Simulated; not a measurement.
# LuCr2Si2: parallel and opposed starts

A self-consistent run ends on one state, which hangs on the start. Several orders of LuCr2Si2 are therefore started and their energies compared.

Main program and level: unnamed code; PBEsol; plane-wave spin-polarised DFT, collinear, PAW, self-consistent single point; PAW set soft_1.

## (1) Starting point

Symmetry: I4/mmm, No. 139, tetragonal system. The conventional cell has a = 3.809 Å, b = 3.809 Å, c = 10.610 Å, α = 90.00°, β = 90.00°, γ = 90.00°. Nearest to Lu lie 8 Si at 2.95 Å and 8 Cr at 3.27 Å. Cr has 4 Si at 2.39 Å and 4 Cr at 2.69 Å and 4 Lu at 3.27 Å nearest. Nearest to Si lie 4 Cr at 2.39 Å and 1 Si at 2.41 Å and 4 Lu at 2.95 Å. Farther neighbours are not listed.

## (2) Order 1, typed as ferro ++

A self-consistent run from these starting moments shows which magnetic state they lead to.

All moments start parallel, the simplest order.

input.yaml reads:

```yaml
crystal:
  lattice:
    - [-1.90475, 1.90475, 5.304773]
    - [1.90475, -1.90475, 5.304773]
    - [1.90475, 1.90475, -5.304773]
  atoms:
    - { symbol: Lu, position: [0.0, 0.0, 0.0] }
    - { symbol: Cr, position: [0.75, 0.25, 0.5], spin: 2.5 }
    - { symbol: Cr, position: [0.25, 0.75, 0.5], spin: 2.5 }
    - { symbol: Si, position: [0.613472, 0.613472, 0.0] }
    - { symbol: Si, position: [0.386528, 0.386528, 0.0] }
magnetization:
  spin_polarized: true
kpoints:
  mp_grid: { grid: [14, 14, 14] }
hamiltonian:
  xc: pbesol
  pseudopotentials: { kind: paw, paw: { folder: soft_1 }, xc_functional: pbe }
scf:
  occupations: { method: fermi_dirac, width: 0.1 }
  lower_state_search: "off"
checkpoint:
  write: ground.run
  compress: false
  write_wavefunctions: false
  write_every: 100000
```

Started as:

```console
$ dft run input.yaml --threads 4 --pin off --max-ram 8192MiB --backend cpu --events-out ev --progress --plain --runs-dir out
```

The runs that follow: run 2 (antiferro +−); start 3: antiferro q=(0,1/2,0) +−+−; start 4: antiferro q=(0,0,1/2) +−−+; run 5 (antiferro q=(0,0,1/2) +−+−); energies of the orders; do the couplings give these energies?. Settings of the main run: cutoff 420 eV, 14×14×14 k-mesh, Fermi-Dirac occupations, smearing width 0.1 eV, search for lower states off, start orbitals atoms, PAW set soft 1.

In doubt: couplings from runs with rigid moments are approximate, which bears on exchange couplings and what follows from them.

Q: Predict the largest site moment in that state.

Opposed moments of equal size cancel, so the cell has no net moment. Symmetry leaves 3 kinds of site among the 5 atoms, and equivalent atoms carry values of equal size. Of the runs that finished, the antiferromagnetic state from the start «antiferro +−» lies lowest, with moments up to 1.55 μB, 79 meV a magnetic atom below the next, a ferromagnetic state.

| Property | Result |
| --- | --- |
| lowest state found | antiferromagnetic (started as antiferro +−) |
| largest site moment in that state | 1.55 μB |
| net moment a cell in that state | 0 μB |
| next state | ferromagnetic, 79.0 meV a magnetic atom higher |

2 of 5 starts lost or turned typed moments, so their energies belong to the state reached, not the one typed. The couplings rank the orders otherwise than the self-consistent runs; why was not tested. These are free energies at a smearing of 0.1 eV; extrapolated to zero width the step to the next state is 96.4 meV a magnetic atom.

Measured cost of this study's runs, whether or not they are used above (PBEsol, spin-polarised, LuCr2Si2, cutoff 420 eV), all on 4 threads of Arm Neoverse V2, shared host:

| run | atoms | k-mesh | runs | wall time |
| --- | --- | --- | --- | --- |
| SCF | 5 | 14×14×14 | 2 | 37 to 56 s each |
| SCF | 10 | 14×7×14 | 1 | 3 min |
| SCF | 10 | 14×14×7 | 2 | 2 to 2.3 min each |
| SCF, exchange couplings and bands, from a saved state | 5 | 14×14×14 | 1 | 4.5 min |

Each time is that of one step. Some steps read the files of earlier runs, which need not all be listed here.

[Logs and program files are shortened in this print: banners, set-up blocks, solver, clock and traceback lines can be left out without a mark of their own.]

[Logs are printed without paths, hosts, clocks, repeated set-up lines and the standing remarks that a program may print on its own settings, such as how far it seeks lower states.]

[Hosts, paths, dates, database ids (printed as entryN), source tags and the programs' standing remarks are cut or masked in the printed files.]

[Where a cell is said to come from a database of computed structures, the database is the Materials Project.]
